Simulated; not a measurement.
# Is InAs (F-43m) a stable metal?, part 2 of 3

The plan: relax InAs (F-43m), check its phonons, and, if the lattice is stable, compute its Eliashberg function and ρ(T).

DFT PBE, scalar-relativistic, plane waves, PAW.

So far. Step 2 (Relaxation): The largest force is now zero by symmetry and the largest stress component 0.0023 GPa, small enough for phonons.

### Step 3. Phonons by linear response: q 2×2×2, k 4×4×4

Before any scattering is computed, the phonons show whether the structure is a minimum.

The input, input.yaml:

```yaml
crystal:
  lattice:
    - [0.0, 3.093407349, 3.093407349]
    - [3.093407349, 0.0, 3.093407349]
    - [3.093407349, 3.093407349, 0.0]
  atoms:
    - { symbol: In, position: [0.0, 0.0, 0.0] }
    - { symbol: As, position: [0.25, 0.25, 0.25] }
kpoints:
  mp_grid: { grid: [4, 4, 4] }
hamiltonian:
  xc: pbe
scf:
  occupations: { method: methfessel_paxton, width: 0.2 }
output:
  eigenvalues: true
phonons:
  method: dfpt
  qmesh: [2, 2, 2]
  temperatures: { t_max: 1000, t_step: 50 }
  qpath:
    path:
      - [[0.0, 0.0, 0.0], [-0.5, -0.5, 0.0], [-0.375, -0.375, 0.25]]
      - [[-0.375, 0.0, 0.375], [0.0, 0.0, 0.0], [0.0, 0.0, 0.5], [-0.5, -0.25, 0.25], [-0.5, -0.5, 0.0]]
    npoints: 10
```

Launch:

```bash
> dft run input.yaml --threads 4 --pin off --max-ram 10240MiB --backend cpu --events-out ev --progress --plain --runs-dir out
```

Numbers of over 12 decimals in the logs are rounded to 6 here.

The log of the run:

```text
Warning: phonons: the dynamical matrix that this run interpolates holds no multipole term above the dipole-dipole one, and a site of this crystal is no centre of inversion, so its interpolated transverse optical and acoustic branches and sound speeds can stay off near Gamma, and the density of states and the thermodynamics with them. What a run solves at a wave vector of phonons.qpoints, Gamma apart, where the deck admits one, is free of this, and under fd what a larger phonons.supercell samples
[...]
Crystal: 2 atoms, lattice volume = 59.203 Å³
Basis set: ecut = 420 eV, 1139 PW (Γ), exchange–correlation on 60×60×60 points (8 copies of the dense FFT grid, shifted against one another)
Bands: 18, of which v1, the nominal top of the filled ones, is band 14 counted from 1 (13 counted from 0)
Symmetry: 24 space group operations
k-points: 8 of 64 (time reversal used)
[...]
SCF iter   1: F=—  HF=-10454.347430 eV  |F-HF|=—  |Δ(HF+E_count)|=         —  Δρ=1.22e-3  dr2=1.64e-3  ethr=1.77e-3  ⟨swp⟩=5.1  Hψ=658  notcnv=0
[...]
SCF iter   9: F=-10454.345925 eV  HF=-10454.345925 eV  |F-HF|=5.46e-12  |Δ(HF+E_count)|=  3.64e-12  S|Δr|=    0.00e0  Δρ=7.45e-8  dr2=2.02e-12  ethr=1.00e-12  ⟨swp⟩=5.0  Hψ=553  notcnv=0
SCF 1 converged in 9 iterations: F = -10454.345925 eV  dr2 = 2.02e-12
[...]
SCF iter   1: F=—  HF=-10454.345927 eV  |F-HF|=—  |Δ(HF+E_count)|=         —  Δρ=1.67e-6  dr2=6.84e-10  ethr=3.64e-7  ⟨swp⟩=2.2  Hψ=993  notcnv=0
eigensolver tolerance schedule: the retry pair's looser diagonalisation over-reported the residual by 149032.76 of it (diagonalisation noise at an unbounded share of the residual, at the tolerance the schedule requests for it); recorded, not acted on — ethr = c·dr2/N_el stays at c = 1.0e-1
[...]
SCF iter   2: F=—  HF=-10454.345925 eV  |F-HF|=—  |Δ(HF+E_count)|=   1.89e-6  S|Δr|=    0.00e0  Δρ=1.26e-6  dr2=4.92e-10  ethr=2.44e-12  ⟨swp⟩=3.2  Hψ=370  notcnv=0
[...]
SCF iter   6: F=-10454.345925 eV  HF=-10454.345925 eV  |F-HF|=3.64e-12  |Δ(HF+E_count)|=  7.28e-12  S|Δr|=    0.00e0  Δρ=1.12e-7  dr2=3.10e-12  ethr=1.00e-12  ⟨swp⟩=1.2  Hψ=323  notcnv=0
SCF 2 converged in 6 iterations: F = -10454.345925 eV  dr2 = 3.10e-12
k-points: 18 of 64 (irreducible under 4 space group operations, time reversal used)
[...]
SCF iter   4: F=-10454.343598 eV  HF=-10454.343598 eV  |F-HF|=1.82e-11  |Δ(HF+E_count)|=  5.09e-11  Δρ=1.24e-7  dr2=1.44e-11  ethr=1.00e-12  ⟨swp⟩=4.3  Hψ=1044  notcnv=0
WARN: a fill by count may have filled part of one level: at k-index 0 the highest filled band, 7.003239 eV, and the lowest empty band, 7.003239 eV, stand 3.553e-15 eV apart, within the solve's uncertainty, 1.000e-5 eV. If they are one level, whatever splits it, however little, can move the result. A smearing (`scf.occupations.method` with a `width`) well over the split that the run's distortions make, where the deck  [...]
SCF 3 converged in 4 iterations: F = -10454.343598 eV  dr2 = 1.44e-11
NSCF: frozen V_eff on 8 k-points
phonons: the run's symmetry doesn't show that the Born effective charges vanish, and it interpolates frequencies without the dipole-dipole term. In a polar insulator or semiconductor they then lack LO-TO splitting, and the branches near Gamma, sound speeds, density of states, thermodynamics and thermal conductivity can be off. Where the input admits it, phonons.dielectric: true or phonons.non_analytic_term supplies t [...]
[...]
DFPT response loops at q = (0, 0, 0) (fractional): preconditioner auto → Kerker (q_TF=auto, 2.408 Å⁻¹) (partly filled bands, converged f_vac=0.122); β = 1.00, the filter's whole step (`scf.mixing.beta` (0.50) is not read by the response loops under this deck's `scf.mixing.preconditioner`; to damp them name `kerker` or `kerker_dos`, under which they read `scf.mixing.beta`, and type it under 1.00, their step now; both keys bind the ground state too); Broyden in place of MSR1
[...]
SCF converged after 9 iterations
Stability not checked: this state was not tested for a lower state beside it, because cold or Methfessel-Paxton smearing, or corrected tetrahedra, fill the levels in a way that the test cannot read (fill_not_monotonic; see scf.lower_state_search)
Free energy (F): -10454.345925 eV
[...]
Internal energy: -10454.343680 eV  (E = F + TS)
E sigma→0 (E₀):  -10454.345364 eV
Entropy (-TS):   -0.002245 eV (-1.123 meV/atom)
Fermi energy:    7.043073 eV
Step filling:    the computed levels leave a gap of 0.0000 eV = 0.0 smearing widths at the electron count; against every level under it full and every level over it empty, smearing changes F+E_penalty+E_count by -2.328 meV and its σ→0 estimate by -1.766 meV
[...]
--- Band table (eV; the first three rows and the last of 8) ---
  k-point 0: bands = [... 10 lower, -4.4386, 6.4446, 7.0032, 7.0032, 7.0032, 10.8553, 10.8553, 10.8553]
  k-point 1: bands = [... 10 lower, -3.9087, 3.4079, 6.4885, 6.4885, 8.0633, 11.5263, 11.5263, 11.9472]
  k-point 2: bands = [... 10 lower, -3.1686, 1.5565, 6.1074, 6.1074, 7.8000, 11.6185, 11.6185, 13.7449]
  k-point 7: bands = [... 10 lower, -2.6600, 1.5562, 4.3219, 4.4118, 10.9111, 11.2594, 11.7924, 13.0464]
--- Phonons (Γ-DFPT): 2 representative perturbations + reference (Σ response iterations 6) ---
  ASR residual: 5.335e-5 → 0.000e0 eV/Å²; symmetrization residual: 5.767e-6 eV/Å²
  ASR residual per site (eV/Å²): 5.33e-5 3.10e-6
  Γ frequencies (cm⁻¹): 0.00 0.00 0.00 189.00 189.00 189.00
--- Phonons (arbitrary-q DFPT): 3 irreducible q on the 2×2×2 mesh ---
  q = [0.0000, 0.0000, 0.0000] (star 1, of the zone-centre solve; hermiticity 1.94e-6, symmetrization 5.40e-12): -0.00 -0.00 0.00 189.00 189.00 189.00
  q = [0.0000, 0.0000, -0.5000] (star 4, 2 solved perturbations on 24 of 64 k-point pairs; hermiticity 1.83e-6, symmetrization 4.38e-12): 41.14 41.14 139.07 190.11 195.21 195.21
  q = [0.0000, -0.5000, -0.5000] (star 3, 4 solved perturbations in 62 linear systems a pass and spin channel, the states on 18 of 64 k-point pairs; hermiticity 1.71e-6, symmetrization 9.11e-13): 51.90 51.90 157.59 182.61 195.63 195.63
  sum rule: each row above includes the acoustic sum rule's correction from the zone centre's row sums; it moved no ω² by more than (0.36 cm⁻¹)²
  mesh force constants: q→R imaginary residual 1.61e-17; ASR residual 5.335e-5 → 0.000e0 eV/Å²; symmetrization residual 5.329e-15 eV/Å²
  interpolated dispersion: 62 rows × 6 modes
  density of states and harmonic sums: on the 18×18×18 q-mesh, interpolated from the force constants of a 2×2×2 supercell (no non-analytic term)
  largest difference from the sums on the solved wave vectors: F 7.44e-2 eV, S 1.07e-4 and C_V 3.23e-5 eV/K
  zero-point energy: 0.050058 eV/cell   skipped modes (ω ≤ 0): 3   left out of the sums: 8.57e-5 of the cell's modes: C_V's classical limit lies that fraction below 3 k_B per atom; for a crystal, a wire or a layer, F and S can be off by more, and a phonons.interpolated_qmesh denser along its periods is the remedy for the sampling
```

The job ended after 6.1 s (4 threads of Arm Neoverse V2, shared host; peak memory 0.51 GiB).

The column dr2 measures how far the density is from self-consistency, as an energy; F and HF (Harris–Foulkes) agree once it is small.

This step gave:

```
zero point energy                                                              : 0.05006 eV/cell
share of imaginary modes in the plain interpolation between solved wavevectors : 0
highest frequency, solved or plainly interpolated                              : 203.6 cm⁻¹
Debye temperature (second moment)                                              : 277 K
```

Solved on the 2×2×2 mesh alone; all other wavevectors are interpolated. Phonon branches along the path, in cm⁻¹:

```
    point  branch 1  branch 2  branch 3  branch 4  branch 5  branch 6
        Γ         0         0         0       189       189       189
  halfway        38        38       101       193       193       193
        X        52        52       158       183       196       196
  halfway        52        64       153       180       196       199
        U        50        83       142       178       196       203
jump to K        50        83       142       178       196       203
  halfway        34        56        99       191       193       196
        Γ         0         0         0       189       189       189
  halfway        29        29        91       192       192       193
        L        41        41       139       190       195       195
  halfway        48        76       134       182       196       202
        W        62        85       138       175       200       200
  halfway        57        68       149       179       198       198
        X        52        52       158       183       196       196
```

The phonon branches as a text plot (rows in cm⁻¹):

```
    199 |         ***************                ****************
    191 |***********        ************************
    182 |           ****** ****                     ****      ***
    174 |                 *                             ******
    165 |
    157 |           ****                                       **
    148 |         **    **                                   **
    140 |                 *                     *****    ****
    131 |        *         **                  *     ****
    123 |                    **               *
    115 |       *              *
    106 |                                    *
     98 |      *                *
     89 |                  **               *            *
     81 |    **          **  **  *                     ** ***
     72 |               *      *           *         **      *
     64 |   *          *          **                     **** *
     55 |           *****       *         *         *  **    ****
     47 |  *    ****     ******  *  *             *****
     38 |      *               *         *    ******
     30 |    **                 ****        **
     21 | * *                     ****  * **
     13 | **                        **   *
      4 |*                           ****
         Γ           X  U|K            Γ         L        W     X
```

Lowest modes at the softest wavevector of the mesh. Modes at q = (0.500, 0.000, 0.000), with each element's share of the kinetic energy:

| mode | frequency (cm⁻¹) | In % | As % |
| --- | --- | --- | --- |
| 1 | 41.1 | 64 | 36 |
| 2 | 41.1 | 64 | 36 |
| 3 | 139.1 | 88 | 12 |
| 4 | 190.1 | 12 | 88 |
| 5 | 195.2 | 36 | 64 |
| 6 | 195.2 | 36 | 64 |

Displacements in mode 1 (41.1 cm⁻¹), the largest set to 1, in the home cell (x, y, z of the real part, then of the imaginary part):
```
In1  0.36 -0.64  1.00  0.07  0.06  0.01
As2  0.33 -0.59  0.92  0.07  0.06  0.01
```

Displacements in mode 3 (139.1 cm⁻¹), the largest set to 1, in the home cell:
```
In1  1.00 -1.00 -1.00
As2 -0.45  0.45  0.45
```

The modes has structure finer than the step of the table below, so its rows give means over 10 cm⁻¹, whole bins alone (the curve runs from -10 to 220 cm⁻¹). Peaks (cm⁻¹: height): As 46.3: 0.0225, 195.2: 0.152; In 46.3: 0.0442, 134.5: 0.0425, 195.2: 0.0765.

Phonopy on the run's constants, 15x15x15 mesh, Gaussian sigma 2.0 cm⁻¹. Modes against wavenumber; means over each step; values in 1/cm⁻¹/cell:

| wavenumber (cm⁻¹) | As | In |
| --- | --- | --- |
| 0 | 4.6e-5 | 7.0e-5 |
| 10 | 5.5e-4 | 8.6e-4 |
| 20 | 0.00226 | 0.00363 |
| 30 | 0.00587 | 0.00994 |
| 40 | 0.0155 | 0.0286 |
| 50 | 0.0189 | 0.0393 |
| 60 | 0.00926 | 0.0198 |
| 70 | 0.00715 | 0.0146 |
| 80 | 0.00816 | 0.0167 |
| 90 | 0.00328 | 0.00668 |
| 100 | 0.00167 | 0.00358 |
| 110 | 0.00237 | 0.00585 |
| 120 | 0.00323 | 0.0102 |
| 130 | 0.00485 | 0.0268 |
| 140 | 0.00248 | 0.0213 |
| 150 | 4.5e-4 | 0.00538 |
| 160 | 1.7e-5 | 5.6e-4 |
| 170 | 0.00153 | 5.9e-5 |
| 180 | 0.0393 | 0.00485 |
| 190 | 0.0848 | 0.0391 |
| 200 | 0.0863 | 0.0411 |
| 210 | 0.00205 | 9.4e-4 |

No LO-TO term; unit eigenvectors of the mass-weighted matrix. The modes at Γ (shares of kinetic energy by element, %):

```
mode  frequency (cm⁻¹)  symmetry  In %  As %
   1               0.0        T2    61    39
   2               0.0        T2    61    39
   3               0.0        T2    61    39
   4             189.0        T2    39    61
   5             189.0        T2    39    61
   6             189.0        T2    39    61
```

Displacements in mode 6 (189.0 cm⁻¹), the largest set to 1:
```
In1  0.00  0.34 -0.65
As2  0.00 -0.52  1.00
```

Among the solved wavevectors the lowest mode, translations apart, is 41.1 cm⁻¹, so these are real on this k mesh.

### Step 4. Electron–phonon run: q 2×2×2, k 4×4×4, scattering 8×8×8

A first run on coarse meshes.

input.yaml, as its differences from that of step 3:

```diff
@@ -25 +25,6 @@
     npoints: 10
+  electrical_resistivity:
+    mesh: [8, 8, 8]
+    temperatures: [20.0, 50.0, 77.0, 100.0, 150.0, 200.0, 300.0, 400.0, 600.0, 800.0]
+  superconductivity: { mesh: [8, 8, 8], eliashberg_equations: false }
+  electron_occupations: "off"
```

The log of the run:

```text
[the first part of the log is left out]
  E_local      = -3367.778190  (includes V_loc(G=0)·N_el)
  E_nonlocal   = -303.311824
  E_hartree    = 1621.913065
  E_xc         = -293.897490
  E_vxc        = -177.752166  (∫ρ·V_xc dr)
  E_paw        = -5990.785435  (= ΣΔE_a)
  E_vpaw       = -72.425419  (= ΣTr[D̂ρ^β])
  E_aug_tail   = 0.000034  (compensation charges beyond the density's cutoff)
  E_ewald      = -2466.179776
  E_smearing   = -0.002245  (= −TS)
  E_closure    = -0.000000  (closes the sum)
  Σ components = -10454.345925   (vs F -10454.345925, Δ=0.00e0)
--- Band table (eV; the first three rows and the last of 8) ---
  k-point 0: bands = ["-27.8492", "-27.8492", "-27.8492", "-27.8432", "-27.8432", "-7.2981", "-7.2981", "-7.2981", "-7.2000", "-7.2000", "-4.4386", "6.4446", "7.0032", "7.0032", "7.0032", "10.8553", "10.8553", "10.8553"]
  k-point 1: bands = ["-27.8492", "-27.8491", "-27.8491", "-27.8431", "-27.8431", "-7.3455", "-7.2836", "-7.2836", "-7.1990", "-7.1990", "-3.9087", "3.4079", "6.4885", "6.4885", "8.0633", "11.5263", "11.5263", "11.9472"]
  k-point 2: bands = ["-27.8492", "-27.8490", "-27.8490", "-27.8431", "-27.8431", "-7.3894", "-7.2734", "-7.2734", "-7.1936", "-7.1936", "-3.1686", "1.5565", "6.1074", "6.1074", "7.8000", "11.6185", "11.6185", "13.7449"]
  k-point 7: bands = ["-27.8492", "-27.8491", "-27.8488", "-27.8431", "-27.8429", "-7.4189", "-7.2592", "-7.2397", "-7.2115", "-7.1933", "-2.6600", "1.5562", "4.3219", "4.4118", "10.9111", "11.2594", "11.7924", "13.0464"]
--- Phonons (Γ-DFPT): 2 representative perturbations + reference (Σ response iterations 8) ---
  ASR residual: 2.051e-5 → 0.000e0 eV/Å²; symmetrization residual: 5.527e-7 eV/Å²
  ASR residual per site (eV/Å²): 1.96e-5 2.05e-5
  Γ frequencies (cm⁻¹): 0.00 0.00 0.00 189.00 189.00 189.00
--- Phonons (arbitrary-q DFPT): 3 irreducible q on the 2×2×2 mesh ---
  q = [0.0000, 0.0000, 0.0000] (star 1, of the zone-centre solve; hermiticity 1.86e-7, symmetrization 5.40e-12): -0.00 0.00 0.00 189.00 189.00 189.00
  q = [0.0000, 0.0000, -0.5000] (star 4, 2 solved perturbations on 24 of 64 k-point pairs; hermiticity 8.53e-8, symmetrization 4.38e-12): 41.14 41.14 139.07 190.11 195.21 195.21
  q = [0.0000, -0.5000, -0.5000] (star 3, 4 solved perturbations in 62 linear systems a pass and spin channel, the states on 18 of 64 k-point pairs; hermiticity 1.28e-7, symmetrization 9.54e-13): 51.90 51.90 157.59 182.61 195.63 195.63
  sum rule: each row above includes the acoustic sum rule's correction from the zone centre's row sums; it moved no ω² by more than (0.27 cm⁻¹)²
  mesh force constants: q→R imaginary residual 1.61e-17; ASR residual 2.051e-5 → 0.000e0 eV/Å²; symmetrization residual 5.329e-15 eV/Å²
  interpolated dispersion: 62 rows × 6 modes
  density of states and harmonic sums: on the 18×18×18 q-mesh, interpolated from the force constants of a 2×2×2 supercell (no non-analytic term)
  largest difference from the sums on the solved wave vectors: F 7.44e-2 eV, S 1.07e-4 and C_V 3.23e-5 eV/K
  zero-point energy: 0.050058 eV/cell   skipped modes (ω ≤ 0): 3   left out of the sums: 8.57e-5 of the cell's modes: C_V's classical limit lies that fraction below 3 k_B per atom; for a crystal, a wire or a layer, F and S can be off by more, and a phonons.interpolated_qmesh denser along its periods is the remedy for the sampling
Error: electrical resistivity: no band crosses the Fermi level on the mesh, and what is asked for on it is of metals alone: remove phonons.electrical_resistivity and phonons.superconductivity, or, if the crystal is a metal, choose a denser mesh (phonons.electrical_resistivity.mesh and phonons.superconductivity.mesh)
The harmonic force constants that this run solved are whole in <dir>
```

Run time: 8.1 s. Hardware: 4 threads; peak memory 0.51 GiB.

The run ended with an error.

The program's message: “electrical resistivity: no band crosses the Fermi level on the mesh, and what is asked for on it is of metals alone: remove phonons.electrical_resistivity and phonons.superconductivity, or, if the cry …”

No band crosses the Fermi level on this mesh, so there is nothing to scatter: at this level the crystal is a semimetal or has a gap.

(Part 2 of 3 ends here.)

[Logs are printed without paths, hosts, clocks, repeated set-up lines and the standing remarks that a program may print on its own settings, such as how far it seeks lower states.]

[Hosts, paths, dates, database ids (printed as entryN), source tags and the programs' standing remarks are cut or masked in the printed files.]
